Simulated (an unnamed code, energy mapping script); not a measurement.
**CuH2O2 monolayer: exchange couplings from total energies**

Wanted: the magnetic order of CuH2O2 monolayer, its couplings and an estimate of its ordering temperature, by LDA+U (9 eV).

Program: the unnamed code. Level of theory: LDA with U = 9 eV on Cu d, ortho-atomic projectors; plane waves, U on orthogonalised atomic orbitals unless named otherwise, collinear spin, no spin–orbit coupling. Results are calculated unless marked as measured.

## Step 1: Set-up

The cell holds 10 atoms: 2 Cu, 4 O and 4 H. Its edges and angles: a = 5.244 Å, b = 2.957 Å, c = 20.213 Å, α = 90.0°, β = 90.0°, γ = 92.8°. It derives from CuH2O2. one layer cut from the bulk crystal, unrelaxed, 15 A of vacuum. Vacuum lies along c.

The cell comes from a database of computed structures, and need not be the one that the compound takes in experiment.

A Hubbard U penalises fractional filling of the shell. It raises the cost of virtual hops to the neighbours, so couplings that rest on such hops usually weaken.

## Step 2: One set of occupation matrices for all orders

A corrected shell can settle in several orbital fillings. One parallel run, with an occupation width a fifth wider than the orders use, therefore is to supply the occupation matrices. All orders start from them.

input.yaml reads:

```yaml
crystal:
  lattice:
    - [5.243995, 0.0, 0.0]
    - [-0.142648, 2.953667, 0.0]
    - [0.0, 0.0, 20.212658]
  atoms:
    - { symbol: Cu, position: [0.715393, 0.4573685, 0.459876], spin: 1.0 }
    - { symbol: O, position: [0.738151, 0.974483, 0.393905] }
    - { symbol: O, position: [0.788375, 0.945907, 0.522977] }
    - { symbol: O, position: [0.288375, 0.445907, 0.477023] }
    - { symbol: Cu, position: [0.215393, 0.9573685, 0.540124], spin: 1.0 }
    - { symbol: H, position: [0.195528, 0.399879, 0.43547] }
    - { symbol: O, position: [0.238151, 0.474483, 0.606095] }
    - { symbol: H, position: [0.071031, 0.463377, 0.628945] }
    - { symbol: H, position: [0.695528, 0.899879, 0.56453] }
    - { symbol: H, position: [0.571031, 0.963377, 0.371055] }
magnetization:
  spin_polarized: true
kpoints:
  mp_grid: { grid: [5, 9, 1] }
hamiltonian:
  xc: lda
  hubbard:
    sites: [{ species: Cu, l: d, u_eff: 9.0 }]
    projectors: ortho-atomic
scf:
  occupations: { method: fermi_dirac, width: 0.06 }
output:
  eigenvalues: true
```

Started as:

```console
$ dft run input.yaml --threads 4 --pin off --max-ram 8192MiB --backend cpu --events-out ev --progress --plain --runs-dir out
```

Numbers of over 12 decimals in the logs are rounded to 6 here.

Output:

```text
Engine: dft, aarch64-unknown-linux-gnu
Pseudopotentials: kind: paw
Pseudopotential: Cu, paw, valence charge 19, recommended cutoff 420 eV (normal), Cu.paw
Pseudopotential: O, paw, valence charge 6, recommended cutoff 420 eV (normal), O.paw
Pseudopotential: H, paw, valence charge 1, recommended cutoff 420 eV (normal), H.paw
Functional definition: SPW92
  exchange = slater_x
  correlation = pw_c
Crystal: 10 atoms, lattice volume = 313.074 Å³
Basis set: ecut = 420 eV, 6069 PW (Γ)
Bands: 44, of which v1, the nominal top of the filled ones, is band 33 counted from 1 (32 counted from 0)
Symmetry: 2 space group operations
Space group: Pc (ITA 7), of the structure as read, at distance tolerance 6.8e-5 Å
Magnetic group: BNS 7.24 (UNI 31), of the structure as read, at distance tolerance 6.8e-5 Å
k-points: 23 of 45 (time reversal used)
Non-local potential: Cu, projectors of the file, l = 0: 3, l = 1: 2, l = 2: 3, l = 3: 1
Non-local potential: O, projectors of the file, l = 0: 2, l = 1: 2, l = 2: 1
Non-local potential: H, projectors of the file, l = 0: 2, l = 1: 1
PAW form: soft (Blöchl's): semilocal exchange-correlation on the pseudo side does not see the compensation charge
PAW frozen core: Cu, regenerated for the run's functional, and the local potential with it (the file was generated under x = pbe(κ = 0.804, μ = 0.219515), c = pbe(β = 0.066725))
PAW frozen core: O, regenerated for the run's functional, and the local potential with it (the file was generated under x = pbe(κ = 0.804, μ = 0.219515), c = pbe(β = 0.066725))
PAW one-centre angular grid: Cu, 590 points (default); XC on 64 Gauss nodes
PAW one-centre angular grid: O, 110 points (default); XC on 64 Gauss nodes
PAW one-centre angular grid: H, 110 points (default); XC on 64 Gauss nodes
Initial density: superposition of atomic densities (neutral atoms: chi_scale 0, normalization atom)
Starting moments: Σ|m| = 2 μB on 2 of 10 sites
Initial wavefunctions: pseudopotential atomic-orbital guess
Functional: x = slater, c = lda
SCF iter   1: F=—  HF=-15394.138826 eV  |F-HF|=—  |Δ(HF+E_count)|=         —  Δρ=5.67e-2 (↑5.67e-2 ↓4.87e-2)  dr2=3.02e1  dr2_m=4.50e-1  M=2.000 μB ∫|m|=2.108 μB  β_m=0.30  ethr=3.10e-3  ⟨swp⟩=8.2  Hψ=9791  notcnv=0  defer=12
preconditioner: auto → Resta (q_TF=auto, 2.105 Å⁻¹)  ε∞=2.1  [insulator: Δε(μ)=0.771 eV  Ē_g=14.105 eV  σ=0.060 eV  W_gap=1.00  n_scr=34 (ndim 8)  ℏωp=14.8 eV  f_vac=0.671  D(μ)=0.02/eV (n_scr^D=0)  ε∞_Penn≈2.1  vacuum switching on, ρ_ref=1.4e-2 e/Å³]
spin=Collinear: Resta preconditioning applied to the charge; magnetization (m = ρ↑ − ρ↓) channel mixes plain (no charge-response kernel on spin).
[...]
Mixer restart at iter 29: flushing history
iter 30 met the thresholds in force, and the SCF goes on: an eigenvalue changes by 2.75 meV, over its tolerance of 1.00 meV (output.eigenvalues, Limitations)
SCF iter  30: F=-15388.698295 eV  HF=-15388.698295 eV  |F-HF|=2.20e-8  |Δ(HF+E_count)|=   1.95e-8  Δρ=1.83e-6 (↑1.51e-6 ↓1.83e-6)  dr2=2.64e-8  dr2_m=6.51e-10  M=2.000 μB ∫|m|=2.111 μB  β_m=1.00  ethr=1.16e-11  ⟨swp⟩=1.0  Hψ=5957  notcnv=0  κ⁻¹=1.0e0(r=1)
SCF iter  31: F=-15388.698295 eV  HF=-15388.698295 eV  |F-HF|=8.80e-10  |Δ(HF+E_count)|=   4.95e-9  Δρ=9.23e-7 (↑3.47e-7 ↓9.23e-7)  dr2=2.17e-9  dr2_m=4.37e-10  M=2.000 μB ∫|m|=2.111 μB  ethr=1.16e-11  ⟨swp⟩=1.2  Hψ=5701  notcnv=0
SCF 1 converged in 31 iterations: F = -15388.698295 eV  dr2 = 2.17e-9
[...]
SCF converged after 31 iterations
an eigenvalue changed by more than its tolerance at an iteration that met the thresholds in force, so the SCF went on 3 times, its first undamped step at iteration 29: the last check found none over its tolerance
Magnetization: 2.0000 μB (34.0000 up, 32.0000 down)
Absolute magnetization: 2.0822 μB (∫|ρ↑−ρ↓|, with the PAW one-centre terms)
Spin contamination: 0.0019 ħ² per cell (⟨S²⟩ above its minimum at these occupations)
Per-site moments (μB) at R_I (Å): [(0.658237, 0.804843), (0.078859, 0.408282), (0.054888, 0.403032), (0.054888, 0.403032), (0.658237, 0.804843), (0.000641811, 0.403032), (0.078859, 0.408282), (-0.000717851, 0.408282), (0.000641811, 0.403032), (-0.000717851, 0.408282)]
Free energy (F): -15388.698295 eV
Harris-Foulkes:  -15388.698295 eV  (|F-HF|=8.80e-10)
Internal energy: -15388.698295 eV  (E = F + TS)
E sigma→0 (E₀):  -15388.698295 eV
Entropy (-TS):   -0.000000 eV (-0.000 meV/atom)
Fermi energy:    -2.166361 eV
--- Per-component energies (eV) ---
  E_band       = -1797.330526
  E_kinetic    = 1338.827924
  E_local      = -65445.242445  (includes V_loc(G=0)·N_el)
  E_nonlocal   = 993.682930
  E_hartree    = 31538.567153
  E_xc         = -495.405475
  E_vxc        = -639.571114  (∫ρ·V_xc dr)
  E_hubbard    = 2.404444  (on-site DFT+U / exact-exchange correction)
  E_vhub       = -79.321692  (the Hubbard potential's part of the band-sum identity)
  E_paw        = -3771.905562  (= ΣΔE_a)
  E_vpaw       = -1042.854682  (= ΣTr[D̂ρ^β])
  E_aug_tail   = 0.005882  (compensation charges beyond the density's cutoff)
  E_ewald      = 20449.079848
  E_core_change = 1.287006  (= ΣΔE_core)
  E_smearing   = -0.000000  (= −TS)
  E_closure    = 0.000000  (closes the sum)
  Σ components = -15388.698295   (vs F -15388.698295, Δ=0.00e0)
--- Band table (eV; the first three rows and the last of 46) ---
  k-point 0 ↑: bands = [... 29 lower, -4.3637, -4.3043, -4.2305, -3.0663, -2.9884, -0.1934, 0.9310, 2.6526, ... 7 higher]
  k-point 1 ↑: bands = [... 29 lower, -4.6105, -4.3102, -4.2925, -3.3398, -3.3294, 0.1764, 1.1845, 2.8632, ... 7 higher]
  k-point 2 ↑: bands = [... 29 lower, -4.9277, -4.6469, -4.4360, -3.7762, -3.7441, 1.0354, 1.8086, 3.4400, ... 7 higher]
  k-point 22 ↓: bands = [... 29 lower, -4.4145, -3.8190, -3.7374, -0.9377, -0.9071, 1.3416, 1.9725, 2.8408, ... 7 higher]
Occupation matrices written to <dir>
```

The job ended after 52 s (4 threads of Arm Neoverse V1, shared host; peak memory 0.93 GiB; 3.3 min of CPU time).

The column dr2 measures how far the density is from self-consistency, as an energy; F and HF (Harris–Foulkes) agree once it is small.

Read from the output:

```
final state                       : ferromagnetic
electrons in the corrected shells : 9.348, 9.348 e
largest moment                    : 0.658 μB
```

## Step 3: Parallel start in cell A (20 atoms)

Each cell gets its own parallel run on the same mesh, so that most of the mesh error cancels in the differences.

input.yaml reads:

```yaml
crystal:
  lattice:
    - [5.101347, 2.953667, 0.0]
    - [-0.285296, 5.907334, 0.0]
    - [0.0, 0.0, 20.212658]
  atoms:
    - { symbol: Cu, position: [0.715393, 0.87098775, 0.459876], spin: 1.0 }
    - { symbol: Cu, position: [0.715393, 0.37098775, 0.459876], spin: 1.0 }
    - { symbol: O, position: [0.738151, 0.118166, 0.393905] }
    - { symbol: O, position: [0.738151, 0.618166, 0.393905] }
    - { symbol: O, position: [0.788375, 0.078766, 0.522977] }
    - { symbol: O, position: [0.788375, 0.578766, 0.522977] }
    - { symbol: O, position: [0.288375, 0.078766, 0.477023] }
    - { symbol: O, position: [0.288375, 0.578766, 0.477023] }
    - { symbol: Cu, position: [0.215393, 0.37098775, 0.540124], spin: 1.0 }
    - { symbol: Cu, position: [0.215393, 0.87098775, 0.540124], spin: 1.0 }
    - { symbol: H, position: [0.195528, 0.1021755, 0.43547] }
    - { symbol: H, position: [0.195528, 0.6021755, 0.43547] }
    - { symbol: O, position: [0.238151, 0.118166, 0.606095] }
    - { symbol: O, position: [0.238151, 0.618166, 0.606095] }
    - { symbol: H, position: [0.071031, 0.196173, 0.628945] }
    - { symbol: H, position: [0.071031, 0.696173, 0.628945] }
    - { symbol: H, position: [0.695528, 0.1021755, 0.56453] }
    - { symbol: H, position: [0.695528, 0.6021755, 0.56453] }
    - { symbol: H, position: [0.571031, 0.196173, 0.371055] }
    - { symbol: H, position: [0.571031, 0.696173, 0.371055] }
magnetization:
  spin_polarized: true
kpoints:
  mp_grid: { grid: [5, 5, 1] }
hamiltonian:
  xc: lda
  hubbard:
    sites:
      - { species: Cu, l: d, u_eff: 9.0 }
      - { site: 0, l: d, u_eff: 9.0, starting_ns: [{ spin: up, occupation_matrix: cu1_major }, { spin: down, occupation_matrix: cu1_minor }] }
      - { site: 1, l: d, u_eff: 9.0, starting_ns: [{ spin: up, occupation_matrix: cu1_major }, { spin: down, occupation_matrix: cu1_minor }] }
      - { site: 8, l: d, u_eff: 9.0, starting_ns: [{ spin: up, occupation_matrix: cu5_major }, { spin: down, occupation_matrix: cu5_minor }] }
      - { site: 9, l: d, u_eff: 9.0, starting_ns: [{ spin: up, occupation_matrix: cu5_major }, { spin: down, occupation_matrix: cu5_minor }] }
    projectors: ortho-atomic
    occupation_matrices:
      cu1_major:
        matrix:
          - [0.997, 0.0, 0.0, 0.002, 0.0]
          - [0.0, 0.998, 0.0, -0.001, 0.0]
          - [0.0, 0.0, 0.995, -0.001, 0.0]
          - [0.002, -0.001, -0.001, 0.993, 0.0]
          - [0.0, 0.0, 0.0, 0.0, 0.998]
      cu1_minor:
        matrix:
          - [0.996, -0.001, 0.025, 0.003, -0.002]
          - [-0.001, 0.998, 0.019, 0.0, -0.002]
          - [0.025, 0.019, 0.387, -0.028, 0.05]
          - [0.003, 0.0, -0.028, 0.991, 0.002]
          - [-0.002, -0.002, 0.05, 0.002, 0.994]
      cu5_major:
        matrix:
          - [0.997, 0.0, 0.0, 0.002, 0.0]
          - [0.0, 0.998, 0.0, 0.001, 0.0]
          - [0.0, 0.0, 0.995, 0.001, 0.0]
          - [0.002, 0.001, 0.001, 0.993, 0.0]
          - [0.0, 0.0, 0.0, 0.0, 0.998]
      cu5_minor:
        matrix:
          - [0.996, 0.001, -0.025, 0.003, -0.002]
          - [0.001, 0.998, 0.019, 0.0, 0.002]
          - [-0.025, 0.019, 0.387, 0.028, -0.05]
          - [0.003, 0.0, 0.028, 0.991, 0.002]
          - [-0.002, 0.002, -0.05, 0.002, 0.994]
scf:
  occupations: { method: fermi_dirac, width: 0.05 }
output:
  eigenvalues: true
```

Output:

```text
[...]
Crystal: 20 atoms, lattice volume = 626.148 Å³
Basis set: ecut = 420 eV, 12217 PW (Γ)
Bands: 88, of which v1, the nominal top of the filled ones, is band 66 counted from 1 (65 counted from 0)
Symmetry: 4 space group operations
[...]
k-points: 13 of 25 (time reversal used)
[...]
Starting moments: Σ|m| = 4 μB on 4 of 20 sites
[...]
SCF iter   1: F=—  HF=-30797.549195 eV  |F-HF|=—  |Δ(HF+E_count)|=         —  Δρ=6.14e-2 (↑5.67e-2 ↓6.14e-2)  dr2=7.49e1  dr2_m=9.97e-1  M=4.000 μB ∫|m|=4.194 μB  β_m=1.00  ethr=3.10e-3  ⟨swp⟩=7.3  Hψ=10416  notcnv=0  defer=86
[...]
SCF iter   6: F=—  HF=-30777.360310 eV  |F-HF|=—  |Δ(HF+E_count)|=   3.48e-2  Δρ=4.51e-3 (↑2.89e-3 ↓4.51e-3)  dr2=2.06e-2  dr2_m=7.69e-2  M=4.000 μB ∫|m|=4.184 μB  β_m=0.30  ethr=1.23e-5  ⟨swp⟩=2.3  Hψ=3237  notcnv=0  defer=361
[...]
spin-set hold released at iteration 6 (site moments contracting): the magnetisation degrees of freedom join the quasi-Newton model from the next iteration; the mixer history was flushed
SCF iter   7: F=—  HF=-30777.377011 eV  |F-HF|=—  |Δ(HF+E_count)|=   1.67e-2  Δρ=2.92e-3 (↑2.34e-3 ↓2.92e-3)  dr2=5.30e-3  dr2_m=3.87e-2  M=4.000 μB ∫|m|=4.192 μB  β_m=0.63  ethr=1.23e-5  ⟨swp⟩=2.1  Hψ=2435  notcnv=0  defer=361
[...]
SCF iter  17: F=-30777.396699 eV  HF=-30777.396699 eV  |F-HF|=2.26e-10  |Δ(HF+E_count)|=  8.19e-10  Δρ=3.60e-7 (↑1.27e-7 ↓3.60e-7)  dr2=8.48e-10  dr2_m=1.13e-10  M=4.000 μB ∫|m|=4.220 μB  ethr=1.66e-12  ⟨swp⟩=2.0  Hψ=5894  notcnv=0
SCF 1 converged in 17 iterations: F = -30777.396699 eV  dr2 = 8.48e-10
[...]
SCF converged after 17 iterations
[...]
Magnetization: 4.0000 μB (68.0000 up, 64.0000 down)
Absolute magnetization: 4.1635 μB (∫|ρ↑−ρ↓|, with the PAW one-centre terms)
[...]
Per-site moments (μB) at R_I (Å): [(0.658235, 0.804843), (0.658235, 0.804843), (0.078859, 0.408282), (0.078859, 0.408282), (0.054888, 0.403032), (0.054888, 0.403032), (0.054888, 0.403032), (0.054888, 0.403032), (0.658235, 0.804843), (0.658235, 0.804843), (0.000641934, 0.403032), (0.000641934, 0.403032), (0.078859, 0.408282), (0.078859, 0.408282), (-0.000717905, 0.408282), (-0.000717905, 0.408282), (0.000641934, 0.403032), (0.000641934, 0.403032), (-0.000717905, 0.408282), (-0.000717905, 0.408282)]
Free energy (F): -30777.396699 eV
[...]
Internal energy: -30777.396699 eV  (E = F + TS)
E sigma→0 (E₀):  -30777.396699 eV
Entropy (-TS):   -0.000000 eV (-0.000 meV/atom)
Fermi energy:    -2.162252 eV
[...]
--- Specified on-site occupations, and those of the state reported ---
  electrons in the specified blocks: 37.3880 specified, 37.3914 found
  site 1 (l=d) ↓: largest change of an orbital's occupation 0.0010; electrons 4.3660 specified, 4.3656 found; spectral distance 0.0009
[...]
site 8 (l=d) ↑: largest change of an orbital's occupation 0.0009; electrons 4.9810 specified, 4.9822 found; spectral distance 0.0007
[...]
--- Band table (eV; the first three rows and the last of 26) ---
  k-point 0 ↑: bands = [... 62 lower, -4.3043, -4.2305, -3.6199, -3.4949, -3.0663, -2.9884, -0.1934, 0.9310, ... 18 higher]
  k-point 1 ↑: bands = [... 62 lower, -4.2985, -4.2285, -3.6370, -3.5545, -3.2870, -3.2715, 0.1751, 1.1847, ... 18 higher]
  k-point 2 ↑: bands = [... 62 lower, -4.4723, -4.3209, -3.7098, -3.6980, -3.6732, -3.6508, 1.0331, 1.8275, ... 18 higher]
  k-point 12 ↓: bands = [... 62 lower, -3.7645, -3.7436, -1.1683, -1.1506, -0.8986, -0.8808, 1.7921, 1.8676, ... 18 higher]
Occupation matrices written to <dir>
```

Elapsed: 87 s, on 4 threads; peak memory 2.1 GiB; 5.6 min of CPU time.

Spin moment in the sphere by atom:

```
atom  spin moment in the sphere (μB)
 Cu1                           0.658
 Cu2                           0.658
  O3                           0.079
  O4                           0.079
  O5                           0.055
  O6                           0.055
  O7                           0.055
  O8                           0.055
 Cu9                           0.658
Cu10                           0.658
 H11                           0.001
 H12                           0.001
 O13                           0.079
 O14                           0.079
 H15                          -0.001
 H16                          -0.001
 H17                           0.001
 H18                           0.001
 H19                          -0.001
 H20                          -0.001
```

The run ends ferromagnetic.

## Step 4: Order 2: compensated +−+−, cell A of 20 atoms

This order reverses 2 of the 2 neighbours at 2.96 Å, 2 of the 2 neighbours at 3.36 Å and 0 of the 2 neighbours at 3.47 Å, counted for an average magnetic atom.

Changes to input.yaml since step 3:

```diff
@@ -7,3 +7,3 @@
     - { symbol: Cu, position: [0.715393, 0.87098775, 0.459876], spin: 1.0 }
-    - { symbol: Cu, position: [0.715393, 0.37098775, 0.459876], spin: 1.0 }
+    - { symbol: Cu, position: [0.715393, 0.37098775, 0.459876], spin: -1.0 }
     - { symbol: O, position: [0.738151, 0.118166, 0.393905] }
@@ -15,3 +15,3 @@
     - { symbol: Cu, position: [0.215393, 0.37098775, 0.540124], spin: 1.0 }
-    - { symbol: Cu, position: [0.215393, 0.87098775, 0.540124], spin: 1.0 }
+    - { symbol: Cu, position: [0.215393, 0.87098775, 0.540124], spin: -1.0 }
     - { symbol: H, position: [0.195528, 0.1021755, 0.43547] }
@@ -36,5 +36,5 @@
       - { site: 0, l: d, u_eff: 9.0, starting_ns: [{ spin: up, occupation_matrix: cu1_major }, { spin: down, occupation_matrix: cu1_minor }] }
-      - { site: 1, l: d, u_eff: 9.0, starting_ns: [{ spin: up, occupation_matrix: cu1_major }, { spin: down, occupation_matrix: cu1_minor }] }
+      - { site: 1, l: d, u_eff: 9.0, starting_ns: [{ spin: up, occupation_matrix: cu1_minor }, { spin: down, occupation_matrix: cu1_major }] }
       - { site: 8, l: d, u_eff: 9.0, starting_ns: [{ spin: up, occupation_matrix: cu5_major }, { spin: down, occupation_matrix: cu5_minor }] }
-      - { site: 9, l: d, u_eff: 9.0, starting_ns: [{ spin: up, occupation_matrix: cu5_major }, { spin: down, occupation_matrix: cu5_minor }] }
+      - { site: 9, l: d, u_eff: 9.0, starting_ns: [{ spin: up, occupation_matrix: cu5_minor }, { spin: down, occupation_matrix: cu5_major }] }
     projectors: ortho-atomic
```

Output:

```text
[...]
Crystal: 20 atoms, lattice volume = 626.148 Å³
Basis set: ecut = 420 eV, 12217 PW (Γ)
Bands: 88, of which v1, the nominal top of the filled ones, is band 66 counted from 1 (65 counted from 0)
Symmetry: 2 space group operations
[...]
k-points: 13 of 25 (time reversal used)
[...]
Starting moments: Σ|m| = 4 μB on 4 of 20 sites
Starting magnetic order: antiferromagnet; a translation exchanges its spin sublattices: spin-degenerate at every k-point
[...]
SCF iter   1: F=—  HF=-30797.548897 eV  |F-HF|=—  |Δ(HF+E_count)|=         —  Δρ=5.91e-2 (↑5.91e-2 ↓5.91e-2)  dr2=7.49e1  dr2_m=9.87e-1  M=0.000 μB ∫|m|=4.086 μB  β_m=1.00  ethr=3.10e-3  ⟨swp⟩=7.2  Hψ=5214  notcnv=0  defer=57
[...]
SCF iter  20: F=-30777.369578 eV  HF=-30777.369578 eV  |F-HF|=3.20e-10  |Δ(HF+E_count)|=  3.78e-10  Δρ=3.96e-7 (↑3.96e-7 ↓3.96e-7)  dr2=2.42e-9  dr2_m=1.65e-10  M=0.000 μB ∫|m|=3.628 μB  ethr=2.91e-12  ⟨swp⟩=1.0  Hψ=2713  notcnv=0
SCF 1 converged in 20 iterations: F = -30777.369578 eV  dr2 = 2.42e-9
[...]
SCF converged after 20 iterations
[...]
Magnetization: 0.0000 μB (66.0000 up, 66.0000 down)
Absolute magnetization: 3.6128 μB (∫|ρ↑−ρ↓|, with the PAW one-centre terms)
[...]
Per-site moments (μB) at R_I (Å): [(0.661646, 0.804843), (-0.661646, 0.804843), (0.00226155, 0.408282), (-0.00226155, 0.408282), (0.00110651, 0.403032), (-0.00110651, 0.403032), (-0.00110651, 0.403032), (0.00110651, 0.403032), (0.661646, 0.804843), (-0.661646, 0.804843), (0.000551794, 0.403032), (-0.000551794, 0.403032), (-0.00226155, 0.408282), (0.00226155, 0.408282), (-7.881666798835479e-5, 0.408282), (7.881666798836057e-5, 0.408282), (-0.000551794, 0.403032), (0.000551794, 0.403032), (7.881666798836247e-5, 0.408282), (-7.881666798836415e-5, 0.408282)]
Free energy (F): -30777.369578 eV
[...]
Internal energy: -30777.369578 eV  (E = F + TS)
E sigma→0 (E₀):  -30777.369578 eV
Fermi energy:    -2.259978 eV
[...]
--- Specified on-site occupations, and those of the state reported ---
  electrons in the specified blocks: 37.3880 specified, 37.3717 found
[...]
--- Band table (eV; the first three rows and the last of 26) ---
  k-point 0 ↑: bands = [... 62 lower, -4.1465, -4.1101, -3.3134, -3.1955, -0.9712, -0.8995, -0.1434, 0.9579, ... 18 higher]
  k-point 1 ↑: bands = [... 62 lower, -4.1427, -4.0938, -3.4186, -3.3522, -1.0684, -1.0466, 0.2198, 1.2297, ... 18 higher]
  k-point 2 ↑: bands = [... 62 lower, -4.2376, -4.1395, -3.5950, -3.5924, -1.2410, -1.2350, 1.0739, 1.8788, ... 18 higher]
  k-point 12 ↓: bands = [... 62 lower, -3.9296, -3.9161, -3.4395, -3.3936, -1.0522, -1.0505, 1.7420, 1.8147, ... 18 higher]
Occupation matrices written to <dir>
```

Run time: 60 s. Hardware: 4 threads; peak memory 2 GiB; 3.8 min of CPU time.

Spin moment in the sphere by atom:

```csv
atom,spin moment in the sphere (μB)
Cu1,0.662
Cu2,-0.662
O3,0.002
O4,-0.002
O5,0.001
O6,-0.001
O7,-0.001
O8,0.001
Cu9,0.662
Cu10,-0.662
H11,0.001
H12,-0.001
O13,-0.002
O14,0.002
H15,0.000
H16,0.000
H17,-0.001
H18,0.001
H19,0.000
H20,0.000
```

The run ends antiferromagnetic, 6.78 meV a magnetic atom above the parallel order of its cell.

(Continued in part 2 of 2.)

[Logs and program files are shortened in this print: banners, set-up blocks, solver, clock and traceback lines can be left out without a mark of their own.]

[Logs are printed without paths, hosts, clocks, repeated set-up lines and the standing remarks that a program may print on its own settings, such as how far it seeks lower states.]

[Hosts, paths, dates, database ids (printed as entryN), source tags and the programs' standing remarks are cut or masked in the printed files.]

[Where a cell is said to come from a database of computed structures, the database is the Materials Project.]
